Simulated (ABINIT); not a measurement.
# KBr (Pm-3m): G0W0 in ABINIT against the bands in the screening

How does the gap of KBr (Pm-3m) converge in the bands in the screening?

Calculated with ABINIT 10.8.3; LDA and many-body steps on it, plane waves.

This is a report of a sequence of runs, with most program output left out.

### Step 1. Starting point

Symmetry: Pm-3m, No. 221, cubic system. The conventional cell has a = 4.043 Å, b = 4.043 Å, c = 4.043 Å, α = 90.00°, β = 90.00°, γ = 90.00°. Nearest to K lie 8 Br at 3.50 Å. Br has 8 K at 3.50 Å nearest. Farther neighbours and most contacts between anions are not listed.

The cell and positions are those that the Materials Project relaxed with its own functionals (PBE, PBE+U or r2SCAN), kept fixed. This is not the form that KBr usually takes at ambient conditions.

### Step 2. Screening, 2×2×2 mesh, 16 bands, screening to 106.1 eV

This step: ABINIT 10.8.3; RPA screening on LDA, plane waves, norm-conserving pseudopotentials.

The RPA dielectric matrix is built and inverted for each q.

Contents of run.abi:

```
acell 3*1.0 Angstrom
rprim 
  4.043499000000 0.000000000000 0.000000000000
  0.000000000000 4.043499000000 0.000000000000
  0.000000000000 0.000000000000 4.043499000000
ntypat 2
znucl 19 35
natom 2
typat 1 2
xred 
  0.000000000000 0.000000000000 0.000000000000
  0.500000000000 0.500000000000 0.500000000000
pp_dirpath "pseudos"
pseudos "K.upf, Br.upf"
ecut 32
ngkpt 2 2 2
nshiftk 1
shiftk 0 0 0
kptopt 1
chksymbreak 0
istwfk *1
occopt 1
irdwfk 1
optdriver 3
nband 16
ecuteps 3.9
inclvkb 2
awtr 1
symchi 1
indata_prefix "in"
outdata_prefix "out"
tmpdata_prefix "tmp"
```

On the command line:

```bash
$ OMP_NUM_THREADS=1 mpirun -n 4 abinit run.abi > log
```

It took 2.1 s on 4 MPI ranks of Arm Neoverse V2, shared host; peak memory 0.1 GiB; 8 s of CPU time.

This step gave:

```yaml
eps_infinity_with_local_fields_on_this_mesh_along_the_program_s_q_direction: 3.694
the_same_without_local_fields: 4.157
plasma_frequency: 18.27 eV
plane_waves_in_the_screening_matrix: 171
```

Local fields lower ε∞ by 11 %. On a Γ-centred mesh this coarse the value itself is usually too large, while a short band sum pulls it down.

### Step 3. 16 bands

The self-energy is evaluated for the states that the input lists, and the levels follow from it, in one-shot runs by the linearised quasiparticle equation.

This step: G0W0 on LDA, plane waves, norm-conserving pseudopotentials.

Changes to run.abi since step 2:

```diff
@@ -23,8 +23,17 @@
 irdwfk 1
-optdriver 3
-nband 16
+optdriver 4
+nband 35
+gwcalctyp 0
+ecutsigx 32
+symsigma 1
+nkptgw 2
+kptgw 
+  0.5000000000 0.5000000000 0.0000000000
+  0.0000000000 0.0000000000 0.0000000000
+bdgw 
+  6 10
+  6 11
 ecuteps 3.9
-inclvkb 2
-awtr 1
-symchi 1
+irdscr 1
+ppmodel 1
 indata_prefix "in"
```

Wall time 2.7 s (4 MPI ranks); peak memory 0.13 GiB; 11 s of CPU time.

This step gave:

| Property | Result |
| --- | --- |
| G0W0 gap on the points computed | 6.095 eV |
| starting gap on the mesh | 3.473 eV |
| k of the valence top | 0.5, 0.5, 0 |
| k of the conduction bottom | 0, 0, 0 |
| Z at the valence top | 0.817 |
| Z at the conduction bottom | 0.848 |
| least direct G0W0 gap on the computed points | 6.386 eV |

The gap on the mesh goes from 3.47 eV to 6.09 eV, a correction of +2.62 eV.

### Step 4. Screening, 2×2×2 mesh, 35 bands, screening to 106.1 eV

This step: RPA screening on LDA, plane waves, norm-conserving pseudopotentials.

Changes to run.abi since step 3:

```diff
@@ -23,17 +23,8 @@
 irdwfk 1
-optdriver 4
+optdriver 3
 nband 35
-gwcalctyp 0
-ecutsigx 32
-symsigma 1
-nkptgw 2
-kptgw 
-  0.5000000000 0.5000000000 0.0000000000
-  0.0000000000 0.0000000000 0.0000000000
-bdgw 
-  6 10
-  6 11
 ecuteps 3.9
-irdscr 1
-ppmodel 1
+inclvkb 2
+awtr 1
+symchi 1
 indata_prefix "in"
```

It took 2.5 s on 4 MPI ranks; peak memory 0.11 GiB; 9.4 s of CPU time.

Numbers from this step:

| Quantity | Value |
| --- | --- |
| ε∞ with local fields, on this mesh, along the program's q direction | 3.756 |
| the same without local fields | 4.412 |
| plasma frequency | 18.27 eV |
| plane waves in the screening matrix | 171 |

### Step 5. 35 bands

This step: G0W0 on LDA, plane waves, norm-conserving pseudopotentials.

Changes to run.abi since step 4:

```diff
@@ -23,8 +23,17 @@
 irdwfk 1
-optdriver 3
+optdriver 4
 nband 35
+gwcalctyp 0
+ecutsigx 32
+symsigma 1
+nkptgw 2
+kptgw 
+  0.5000000000 0.5000000000 0.0000000000
+  0.0000000000 0.0000000000 0.0000000000
+bdgw 
+  6 10
+  6 11
 ecuteps 3.9
-inclvkb 2
-awtr 1
-symchi 1
+irdscr 1
+ppmodel 1
 indata_prefix "in"
```

Wall time 2.7 s (4 MPI ranks); peak memory 0.13 GiB.

Numbers from this step:

```yaml
g0w0_gap_on_the_points_computed: 5.699 eV
starting_gap_on_the_mesh: 3.473 eV
k_of_the_valence_top: 0.5, 0.5, 0
k_of_the_conduction_bottom: 0, 0, 0
z_at_the_valence_top: 0.811
z_at_the_conduction_bottom: 0.848
least_direct_g0w0_gap_on_the_computed_points: 6.003 eV
```

Against the run before, the gap moves by −0.396 eV.

### Step 6. Screening, 2×2×2 mesh, 70 bands, screening to 106.1 eV

This step: RPA screening on LDA, plane waves, norm-conserving pseudopotentials.

Changes to run.abi since step 5:

```diff
@@ -23,17 +23,8 @@
 irdwfk 1
-optdriver 4
-nband 35
-gwcalctyp 0
-ecutsigx 32
-symsigma 1
-nkptgw 2
-kptgw 
-  0.5000000000 0.5000000000 0.0000000000
-  0.0000000000 0.0000000000 0.0000000000
-bdgw 
-  6 10
-  6 11
+optdriver 3
+nband 70
 ecuteps 3.9
-irdscr 1
-ppmodel 1
+inclvkb 2
+awtr 1
+symchi 1
 indata_prefix "in"
```

Run time: 3.1 s. Hardware: 4 MPI ranks; peak memory 0.38 GiB; 12 s of CPU time.

Numbers from this step:

```yaml
eps_infinity_with_local_fields_on_this_mesh_along_the_program_s_q_direction: 3.767
the_same_without_local_fields: 4.420
plasma_frequency: 18.27 eV
plane_waves_in_the_screening_matrix: 171
```

### Step 7. 70 bands

This step: G0W0 on LDA, plane waves, norm-conserving pseudopotentials.

Changes to run.abi since step 6:

```diff
@@ -23,8 +23,17 @@
 irdwfk 1
-optdriver 3
-nband 70
+optdriver 4
+nband 35
+gwcalctyp 0
+ecutsigx 32
+symsigma 1
+nkptgw 2
+kptgw 
+  0.5000000000 0.5000000000 0.0000000000
+  0.0000000000 0.0000000000 0.0000000000
+bdgw 
+  6 10
+  6 11
 ecuteps 3.9
-inclvkb 2
-awtr 1
-symchi 1
+irdscr 1
+ppmodel 1
 indata_prefix "in"
```

Run time: 2.7 s. Hardware: 4 MPI ranks; peak memory 0.13 GiB; 11 s of CPU time.

Numbers from this step:

| Property | Result |
| --- | --- |
| G0W0 gap on the points computed | 5.637 eV |
| starting gap on the mesh | 3.473 eV |
| k of the valence top | 0.5, 0.5, 0 |
| k of the conduction bottom | 0, 0, 0 |
| least direct G0W0 gap on the computed points | 5.942 eV |

Against the run before, the gap moves by −0.062 eV.

### Step 8. Side by side

Times are wall times on 4 MPI ranks of Arm Neoverse V2, shared host, good to a factor of about two. A run's time includes the screening step that it read.

| run | mesh | bands | screening cutoff (eV) | DFT gap (eV) | gap on the mesh (eV) | direct (eV) | ε∞ used | time |
| --- | --- | --- | --- | --- | --- | --- | --- | --- |
| 16 bands | 2×2×2 | 35 | 106.1 | 3.473 | 6.095 | 6.386 | 3.69 | 4.8 s |
| 35 bands | 2×2×2 | 35 | 106.1 | 3.473 | 5.699 | 6.003 | 3.76 | 5.2 s |
| 70 bands | 2×2×2 | 35 | 106.1 | 3.473 | 5.637 | 5.942 | 3.77 | 5.8 s |

### Step 9. What came out

| Item | Value |
| --- | --- |
| 16 bands | 6.095 eV |
| 35 bands | 5.699 eV |
| 70 bands | 5.637 eV |
| known limits | not at the basis limit; no spin-orbit coupling; coarse k mesh |

In words: The setting moved: bands in the screening. From 16 bands to 70 bands the gap moves by −0.46 eV. The last step still moves it by −0.062 eV. Bands and screening cutoff are coupled, so a series along one setting does not show full convergence. Bands and cutoff are finite, so the gap is not at the basis limit. The miss can reach some tenths of an eV and take either sign; the mesh is an error of its own. In the G0W0 runs levels were corrected at 2 k points alone, so a gap called «on the mesh» is the least over those, and an edge elsewhere would be missed. The 2×2×2 mesh is coarse for this cell, which bears on the long-range parts of exchange and screening. The many-body steps are scalar-relativistic: spin-orbit coupling is not in them.

[Paths, hosts, dates, memory and timing lines, banners, echoed tables and standing remarks are left out of the program output.]

[Logs are printed without paths, hosts, clocks, repeated set-up lines and the standing remarks that a program may print on its own settings, such as how far it seeks lower states.]

[Runs of the session that timed out or met a known fault of the program may be left out.]

[Hosts, paths, dates, database ids (printed as entryN), source tags and the programs' standing remarks are cut or masked in the printed files.]

[G0W0 gaps are taken among the corrected bands and points alone; a level outside them can change the order at an edge.]

[Where the unnamed code stands beside ABINIT at settings called matched, ABINIT's density can come from a denser mesh and the files from another edition; pairs whose starting gaps differed by over 0.03 eV were left out, so agreement reads better than it is.]
